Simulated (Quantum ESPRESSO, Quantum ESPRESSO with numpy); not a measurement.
# SiC (Moissanite 3C) under uniaxial strain along [110], part 3 of 3

How do the gap, the valleys and the masses of SiC (Moissanite 3C) change under stress along [110]? The cell was relaxed beforehand at this level; its volume lies 1.5 % over that of the starting entry.

Quantum ESPRESSO 7.5; DFT PBE, scalar-relativistic, plane waves, PseudoDojo norm-conserving pseudopotentials, table sr-pbe-0.4.1-standard.

So far, gap (eV): step 4 (band edges, strain +0 %) 1.38; step 8 (strain 0.005) 1.33; step 10 (strain -0.01) 1.27; step 12 (strain 0.01) 1.29; step 14 (strain -0.015) 1.22.

## Step 16: Band edges, strain +1.5 %

bands.in

```
&CONTROL
  verbosity = 'high'
  calculation   = 'bands'
  prefix        = 'x'
  outdir        = './tmp'
  pseudo_dir    = './pseudo'
/
&SYSTEM
  nbnd = 12
  ibrav       = 0
  nat         = 2
  ntyp        = 2
  ecutwfc     = 82.0
  occupations = 'smearing'
  smearing    = 'gaussian'
  degauss     = 0.001
/
&ELECTRONS
  diago_full_acc = .true.
  diago_thr_init = 1.0d-9
  conv_thr         = 1.0d-10
  mixing_beta      = 0.7
  electron_maxstep = 100
/
ATOMIC_SPECIES
 Si     28.0850  Si.upf
 C      12.0110  C.upf
CELL_PARAMETERS angstrom
     0.015421343    2.207130089    2.178225604
     2.207130089    0.015421343    2.178225604
     2.222551432    2.222551432    0.000000000
ATOMIC_POSITIONS crystal
 Si    -0.000632068  -0.000632068   0.000632068
 C      0.750632068   0.750632068   0.749367932
K_POINTS crystal
 159
   0.000000000  0.500000000  0.500000000 1
   0.000098175  0.514051027  0.514149202 1
   0.014051027  0.500098175  0.514149202 1
   0.013867015  0.513867015  0.500000000 1
   0.010004997  0.510004997  0.520009993 1
  -0.009866156  0.509866156  0.500000000 1
   0.009874881  0.519741036  0.510004997 1
  -0.009736040  0.500130116  0.510004997 1
      [... 151 more points cut here ...]
```

Command:

```
> OMP_NUM_THREADS=1 mpirun -n 4 pw.x -nk 4 -in bands.in > bands.out
```

Log:

```text
[banner, memory and clock lines left out]
Program PWSCF v.7.5

     Atomic positions and unit cell read from directory:
     ./tmp/x.save/

     Message from routine setup:
     using ibrav=0 with symmetry is DISCOURAGED, use correct ibrav instead

     G-vector sticks info

     bravais-lattice index     =            0
     lattice parameter (alat)  =       5.8601  a.u.
     unit-cell volume          =     143.2070 (a.u.)^3
     number of atoms/cell      =            2
     number of atomic types    =            2
     number of electrons       =         8.00
[...]
23.5658  28.9600  30.6686  31.2094

          k = 0.7025 0.0148-0.0000 (  1773 PWs)   bands (ev):

    -1.1618   1.4102   6.0609   6.0842  10.6316  13.5273  22.6374  23.0991
    23.5624  28.9127  30.7064  31.1148

          k = 0.7025-0.0049 0.0197 (  1774 PWs)   bands (ev):

    -1.1618   1.4102   6.0628   6.0816  10.6322  13.5274  22.6705  23.0680
    23.5666  28.9227  30.6099  31.2658

     [... levels at further points cut ...]
          k = 0.0085-0.0085-0.0085 (  1817 PWs)   bands (ev):

    -6.0276   9.0904   9.2015   9.2329  15.0783  16.1962  16.3400  16.4786
    23.3465  23.7223  25.2629  26.0894

     XML data file, pseudopotentials, collected wavefunctions
```

Elapsed: 11 s, on 4 MPI ranks of Arm Neoverse V2, shared host; peak memory 0.17 GiB.

Principal masses from central differences at 0.008 and 0.03 1/Å; none where several bands meet, where no mass tensor could be fitted or where the gap at the point is too small for a parabola; 0.04 and 0.08 1/Å away from Γ, extrapolated to zero step, since the plane-wave count jumps with k; none for the valence maximum, since another band lies close below it and the curvature changes within a few kT or between the two step lengths. Band extrema:

```csv
band,point,k1,k2,k3,valleys in the zone,degeneracy,E - E_VBM (eV),direct gap there (eV),m1 (m_e),m2 (m_e),m3 (m_e),DOS mass of one valley (m_e),conductivity mass (m_e),non-parabolicity (1/eV)
conduction,X,0,0.5,0.5,2,1,1.367,4.507,0.225,0.23,0.688,0.329,0.293,-
conduction,X,0.5,0.5,0,1,1,1.24,4.411,0.214,0.254,0.665,0.331,0.297,-
valence,Γ,0,0,0,1,1,0,5.833,-,-,-,-,-,-
```

The gap is 1.240 eV, -135 meV against the first member of the series.

## Step 17: Cell, strain -2 %

The cell differs from the one that the last finished run ended in (a 3.101 → 3.091 Å, b 3.101 → 3.091 Å, c 3.143 → 3.035 Å, α 59.5 → 60.6°, β 59.5 → 60.6°).

relax.in

```
&CONTROL
  calculation   = 'relax'
  prefix        = 'x'
  outdir        = './tmp'
  pseudo_dir    = './pseudo'
  tprnfor       = .true.
  tstress       = .true.
  forc_conv_thr = 1.5d-04
  etot_conv_thr = 1.0d-06
  nstep         = 40
/
&SYSTEM
  ibrav       = 0
  nat         = 2
  ntyp        = 2
  ecutwfc     = 82.0
  occupations = 'smearing'
  smearing    = 'gaussian'
  degauss     = 0.001
/
&ELECTRONS
  conv_thr         = 1.0d-10
  mixing_beta      = 0.7
  electron_maxstep = 100
/
&IONS
/
ATOMIC_SPECIES
 Si     28.0850  Si.upf
 C      12.0110  C.upf
CELL_PARAMETERS angstrom
    -0.020561791    2.166473518    2.205012830
     2.166473518   -0.020561791    2.205012830
     2.145911727    2.145911727    0.000000000
ATOMIC_POSITIONS crystal
 Si     0.000000000   0.000000000   0.000000000
 C      0.750000000   0.750000000   0.750000000
K_POINTS automatic
 8 8 8 0 0 0
```

Command:

```
> OMP_NUM_THREADS=1 mpirun -n 4 pw.x -nk 4 -in relax.in > relax.out
```

Log:

```text
[banner, memory and clock lines left out]
Program PWSCF v.7.5

     Message from routine setup:
     using ibrav=0 with symmetry is DISCOURAGED, use correct ibrav instead

     G-vector sticks info

     bravais-lattice index     =            0
     lattice parameter (alat)  =       5.8417  a.u.
     unit-cell volume          =     139.6707 (a.u.)^3
     number of atoms/cell      =            2
     number of atomic types    =            2
[...]
bfgs converged in   4 scf cycles and   3 bfgs steps
     (criteria: energy <  1.0E-06 Ry, force <  1.5E-04 Ry/Bohr)

     End of BFGS Geometry Optimization

     Final energy             =     -20.5393187418 Ry

     File ./tmp/x.bfgs deleted, as requested
Begin final coordinates

ATOMIC_POSITIONS (crystal)
Si               0.0009353654        0.0009353654       -0.0009353654
C                0.7490646346        0.7490646346        0.7509353654
End final coordinates

     XML data file, charge density, pseudopotentials, collected wavefunctions
[key lines of the parts left out:]
!    total energy              =     -20.53931874 Ry
the Fermi energy is    10.7350 ev
convergence has been achieved in   1 iterations
```

Elapsed: 13 s, on 4 MPI ranks; peak memory 0.17 GiB.

With a free strain of -0.12 % and +0.70 %, built into this cell, the stress on the free axes is gone.

## Step 18: Band edges, strain -2 %

bands.in

```
&CONTROL
  verbosity = 'high'
  calculation   = 'bands'
  prefix        = 'x'
  outdir        = './tmp'
  pseudo_dir    = './pseudo'
/
&SYSTEM
  nbnd = 12
  ibrav       = 0
  nat         = 2
  ntyp        = 2
  ecutwfc     = 82.0
  occupations = 'smearing'
  smearing    = 'gaussian'
  degauss     = 0.001
/
&ELECTRONS
  diago_full_acc = .true.
  diago_thr_init = 1.0d-9
  conv_thr         = 1.0d-10
  mixing_beta      = 0.7
  electron_maxstep = 100
/
ATOMIC_SPECIES
 Si     28.0850  Si.upf
 C      12.0110  C.upf
CELL_PARAMETERS angstrom
    -0.020561791    2.166473518    2.205012830
     2.166473518   -0.020561791    2.205012830
     2.145911727    2.145911727    0.000000000
ATOMIC_POSITIONS crystal
 Si     0.000935365   0.000935365  -0.000935365
 C      0.749064635   0.749064635   0.750935365
K_POINTS crystal
 159
   0.000000000  0.500000000  0.500000000 1
  -0.000130900  0.513792199  0.513661298 1
   0.013792199  0.499869100  0.513661298 1
   0.014037548  0.514037548  0.500000000 1
   0.009659997  0.509659997  0.519319993 1
  -0.009845118  0.509845118  0.500000000 1
   0.009833485  0.519678602  0.509659997 1
  -0.010018606  0.499826512  0.509659997 1
      [... 151 more points cut here ...]
```

Command:

```
> OMP_NUM_THREADS=1 mpirun -n 4 pw.x -nk 4 -in bands.in > bands.out
```

Log:

```text
[banner, memory and clock lines left out]
Program PWSCF v.7.5

     Atomic positions and unit cell read from directory:
     ./tmp/x.save/

     Message from routine setup:
     using ibrav=0 with symmetry is DISCOURAGED, use correct ibrav instead

     G-vector sticks info

     bravais-lattice index     =            0
     lattice parameter (alat)  =       5.8417  a.u.
     unit-cell volume          =     139.6707 (a.u.)^3
     number of atoms/cell      =            2
     number of atomic types    =            2
     number of electrons       =         8.00
[...]
24.3947  29.4857  31.4904  31.6935

          k = 0.7135 0.0265 0.0000 (  1740 PWs)   bands (ev):

    -0.8494   1.7716   6.2127   6.2416  10.8298  13.7491  23.1839  23.6240
    24.3942  29.4518  31.4056  31.7761

          k = 0.7135 0.0068 0.0197 (  1738 PWs)   bands (ev):

    -0.8493   1.7717   6.2117   6.2436  10.8290  13.7489  23.1491  23.6534
    24.3906  29.4436  31.5607  31.6273

     [... levels at further points cut ...]
          k = 0.0085-0.0085-0.0085 (  1778 PWs)   bands (ev):

    -5.9114   9.3997   9.4281   9.6344  15.6469  16.5871  16.9149  17.0008
    23.7133  24.2727  25.9453  26.3645

     XML data file, pseudopotentials, collected wavefunctions
```

Elapsed: 11 s, on 4 MPI ranks; peak memory 0.17 GiB; 42 s of CPU time.

Principal masses from central differences at 0.008 and 0.03 1/Å; none where several bands meet, where no mass tensor could be fitted or where the gap at the point is too small for a parabola; 0.04 and 0.08 1/Å away from Γ, extrapolated to zero step, since the plane-wave count jumps with k. Band extrema:

```csv
band,point,k1,k2,k3,valleys in the zone,degeneracy,E - E_VBM (eV),direct gap there (eV),m1 (m_e),m2 (m_e),m3 (m_e),DOS mass of one valley (m_e),conductivity mass (m_e),non-parabolicity (1/eV)
conduction,X,0,0.5,0.5,2,1,1.167,4.545,0.226,0.232,0.662,0.326,0.293,-
conduction,X,0.5,0.5,0,1,1,1.31,4.342,0.202,0.25,0.692,0.327,0.288,-
valence,Γ,0,0,0,1,1,0,6,0.231,0.623,17,1.35,0.5,-
```

The gap is 1.167 eV, -208 meV against the first member of the series.

## Step 19: Cell, strain +2 %

The cell differs from the one that the last finished run ended in (a 3.091 → 3.102 Å, b 3.091 → 3.102 Å, c 3.035 → 3.159 Å, α 60.6 → 59.4°, β 60.6 → 59.4°).

Edit relax.in of step 17 so:

```diff
@@ -31,5 +31,5 @@
 CELL_PARAMETERS angstrom
-    -0.020561791    2.166473518    2.205012830
-     2.166473518   -0.020561791    2.205012830
-     2.145911727    2.145911727    0.000000000
+     0.020525249    2.212974712    2.174243989
+     2.212974712    0.020525249    2.174243989
+     2.233499961    2.233499961    0.000000000
 ATOMIC_POSITIONS crystal
```

Command:

```
> OMP_NUM_THREADS=1 mpirun -n 4 pw.x -nk 4 -in relax.in > relax.out
```

Log:

```text
[banner, memory and clock lines left out]
Program PWSCF v.7.5

     Message from routine setup:
     using ibrav=0 with symmetry is DISCOURAGED, use correct ibrav instead

     G-vector sticks info

     bravais-lattice index     =            0
     lattice parameter (alat)  =       5.8627  a.u.
     unit-cell volume          =     143.6979 (a.u.)^3
     number of atoms/cell      =            2
     number of atomic types    =            2
[...]
bfgs converged in   4 scf cycles and   3 bfgs steps
     (criteria: energy <  1.0E-06 Ry, force <  1.5E-04 Ry/Bohr)

     End of BFGS Geometry Optimization

     Final energy             =     -20.5394103032 Ry

     File ./tmp/x.bfgs deleted, as requested
Begin final coordinates

ATOMIC_POSITIONS (crystal)
Si              -0.0008278422       -0.0008278422        0.0008278422
C                0.7508278422        0.7508278422        0.7491721578
End final coordinates

     XML data file, charge density, pseudopotentials, collected wavefunctions
[key lines of the parts left out:]
!    total energy              =     -20.53941030 Ry
the Fermi energy is     9.4372 ev
convergence has been achieved in   2 iterations
```

It took 14 s on 4 MPI ranks; peak memory 0.17 GiB.

With a free strain of +0.12 % and -0.71 %, built into this cell, the stress on the free axes is gone.

## Step 20: Band edges, strain +2 %

bands.in

```
&CONTROL
  verbosity = 'high'
  calculation   = 'bands'
  prefix        = 'x'
  outdir        = './tmp'
  pseudo_dir    = './pseudo'
/
&SYSTEM
  nbnd = 12
  ibrav       = 0
  nat         = 2
  ntyp        = 2
  ecutwfc     = 82.0
  occupations = 'smearing'
  smearing    = 'gaussian'
  degauss     = 0.001
/
&ELECTRONS
  diago_full_acc = .true.
  diago_thr_init = 1.0d-9
  conv_thr         = 1.0d-10
  mixing_beta      = 0.7
  electron_maxstep = 100
/
ATOMIC_SPECIES
 Si     28.0850  Si.upf
 C      12.0110  C.upf
CELL_PARAMETERS angstrom
     0.020525249    2.212974712    2.174243989
     2.212974712    0.020525249    2.174243989
     2.233499961    2.233499961    0.000000000
ATOMIC_POSITIONS crystal
 Si    -0.000827842  -0.000827842   0.000827842
 C      0.750827842   0.750827842   0.749172158
K_POINTS crystal
 159
   0.000000000  0.500000000  0.500000000 1
   0.000130668  0.514088235  0.514218902 1
   0.014088235  0.500130668  0.514218902 1
   0.013841667  0.513841667  0.500000000 1
   0.010054282  0.510054282  0.520108565 1
  -0.009869490  0.509869490  0.500000000 1
   0.009879933  0.519749423  0.510054282 1
  -0.009695141  0.500174350  0.510054282 1
      [... 151 more points cut here ...]
```

Command:

```
> OMP_NUM_THREADS=1 mpirun -n 4 pw.x -nk 4 -in bands.in > bands.out
```

Log:

```text
[banner, memory and clock lines left out]
Program PWSCF v.7.5

     Atomic positions and unit cell read from directory:
     ./tmp/x.save/

     Message from routine setup:
     using ibrav=0 with symmetry is DISCOURAGED, use correct ibrav instead

     G-vector sticks info

     bravais-lattice index     =            0
     lattice parameter (alat)  =       5.8627  a.u.
     unit-cell volume          =     143.6979 (a.u.)^3
     number of atoms/cell      =            2
     number of atomic types    =            2
     number of electrons       =         8.00
[...]
23.4758  28.8959  30.4199  31.1664

          k = 0.7010 0.0132 0.0000 (  1777 PWs)   bands (ev):

    -1.2032   1.3617   6.0388   6.0691  10.6063  13.4996  22.4688  23.0836
    23.4718  28.8451  30.4644  31.0673

          k = 0.7010-0.0065 0.0198 (  1780 PWs)   bands (ev):

    -1.2033   1.3616   6.0407   6.0663  10.6071  13.4998  22.5019  23.0531
    23.4773  28.8597  30.3703  31.2216

     [... levels at further points cut ...]
          k = 0.0086-0.0086-0.0086 (  1829 PWs)   bands (ev):

    -6.0431   9.0222   9.1693   9.2088  14.9685  16.0919  16.2948  16.4642
    23.2219  23.7172  25.1705  25.9527

     XML data file, pseudopotentials, collected wavefunctions
```

Wall time 12 s (4 MPI ranks); peak memory 0.17 GiB; 46 s of CPU time.

Principal masses from central differences at 0.008 and 0.03 1/Å; none where several bands meet, where no mass tensor could be fitted or where the gap at the point is too small for a parabola; 0.04 and 0.08 1/Å away from Γ, extrapolated to zero step, since the plane-wave count jumps with k; none for the valence maximum, since another band lies close below it and the curvature changes within a few kT or between the two step lengths. Band extrema:

```csv
band,point,k1,k2,k3,valleys in the zone,degeneracy,E - E_VBM (eV),direct gap there (eV),m1 (m_e),m2 (m_e),m3 (m_e),DOS mass of one valley (m_e),conductivity mass (m_e),non-parabolicity (1/eV)
conduction,X,0,0.5,0.5,2,1,1.366,4.497,0.224,0.23,0.692,0.329,0.293,-
conduction,X,0.5,0.5,0,1,1,1.193,4.367,0.21,0.264,0.661,0.332,0.298,-
valence,Γ,0,0,0,1,1,0,5.747,-,-,-,-,-,-
```

The gap is 1.193 eV, -182 meV against the first member of the series.

## Step 21: The series

This step: DFT PBE, scalar-relativistic, plane waves, PseudoDojo norm-conserving pseudopotentials, table sr-pbe-0.4.1-standard (Quantum ESPRESSO with numpy post-processing).

Strain along 110 imposed, the two axes across it free; first free axis [1-10], second 001. Series, by row:

```csv
imposed strain,strain of the first free axis,strain of the second free axis,pressure (GPa),volume (Å³/atom),gap (eV),VBM,CBM,electron conductivity mass (m_e),hole conductivity mass (m_e),next valence level below the top (eV),next conduction valley above the bottom (eV)
-0.02,-0.00122,0.00699,3.17,10.35,1.167,Γ,"X (0,0.5,0.5)",0.293,0.5,-,0.1435
-0.015,-9.10e-4,0.00524,2.36,10.39,1.221,Γ,"X (0,0.5,0.5)",0.293,0.497,-,0.1104
-0.01,-6.00e-4,0.00352,1.55,10.43,1.274,Γ,"X (0,0.5,0.5)",0.293,0.495,0.0941,0.0757
-0.005,-2.90e-4,0.00178,0.77,10.46,1.325,Γ,"X (0,0.5,0.5)",0.293,0.492,0.0459,0.0388
0,0,0,0.01,10.5,1.375,Γ,"X (0,0.5,0.5)",0.293,0.547,-,-
0.005,3.30e-4,-0.00173,-0.74,10.54,1.331,Γ,"X (0.5,0.5,0)",0.294,-,0.0076,0.0404
0.01,6.40e-4,-0.0035,-1.47,10.57,1.286,Γ,"X (0.5,0.5,0)",0.295,-,0.0155,0.0829
0.015,9.10e-4,-0.00524,-2.17,10.61,1.24,Γ,"X (0.5,0.5,0)",0.297,-,0.0231,0.1268
0.02,0.00125,-0.00706,-2.85,10.65,1.193,Γ,"X (0.5,0.5,0)",0.298,-,0.0319,0.1731
```

## Step 22: Outcome

```
strain -2 %   : gap 1.167 eV, electron conductivity mass 0.293 mₑ
strain -1.5 % : gap 1.221 eV, electron conductivity mass 0.293 mₑ
strain -1 %   : gap 1.274 eV, electron conductivity mass 0.293 mₑ
strain -0.5 % : gap 1.325 eV, electron conductivity mass 0.293 mₑ
strain +0 %   : gap 1.375 eV, electron conductivity mass 0.293 mₑ
strain +0.5 % : gap 1.331 eV, electron conductivity mass 0.294 mₑ
strain +1 %   : gap 1.286 eV, electron conductivity mass 0.295 mₑ
strain +1.5 % : gap 1.240 eV, electron conductivity mass 0.297 mₑ
strain +2 %   : gap 1.193 eV, electron conductivity mass 0.298 mₑ
```

In words: Under compression the gap changes by -104 meV for each per cent of compression (line through 5 points, worst residual 2 meV). Under tension the gap changes by -91 meV for each per cent of tension (line through 5 points, worst residual 1 meV). At small strain [1-10] responds with 0.06 times the imposed strain, and [001] with -0.35 times. The strain splits the valence top: the next level lies 94 meV below it at -1 % and 16 meV below it at +1 %. Without spin–orbit coupling, spacings that are not well above its splitting, and the hole masses, are not those of the real crystal. The structure type is kept, and no dislocations or phase changes relieve the strain. Valleys keep the names that they have in the unstrained crystal. The electron mass in the table averages three directions; which valleys are lowest decides the masses in and across the plane. Masses in the series are curvatures where the edge is a single band and thermal averages where it is degenerate or crowded, so they are not all alike in kind. Semilocal functionals usually give gaps that are too small, and light masses that are too light along with them.

[Launcher and loader lines and one remark on files are left out of these logs.]

[Logs are printed without paths, hosts, clocks, repeated set-up lines and the standing remarks that a program may print on its own settings, such as how far it seeks lower states.]

[Hosts, paths, dates, database ids (printed as entryN), source tags and the programs' standing remarks are cut or masked in the printed files.]
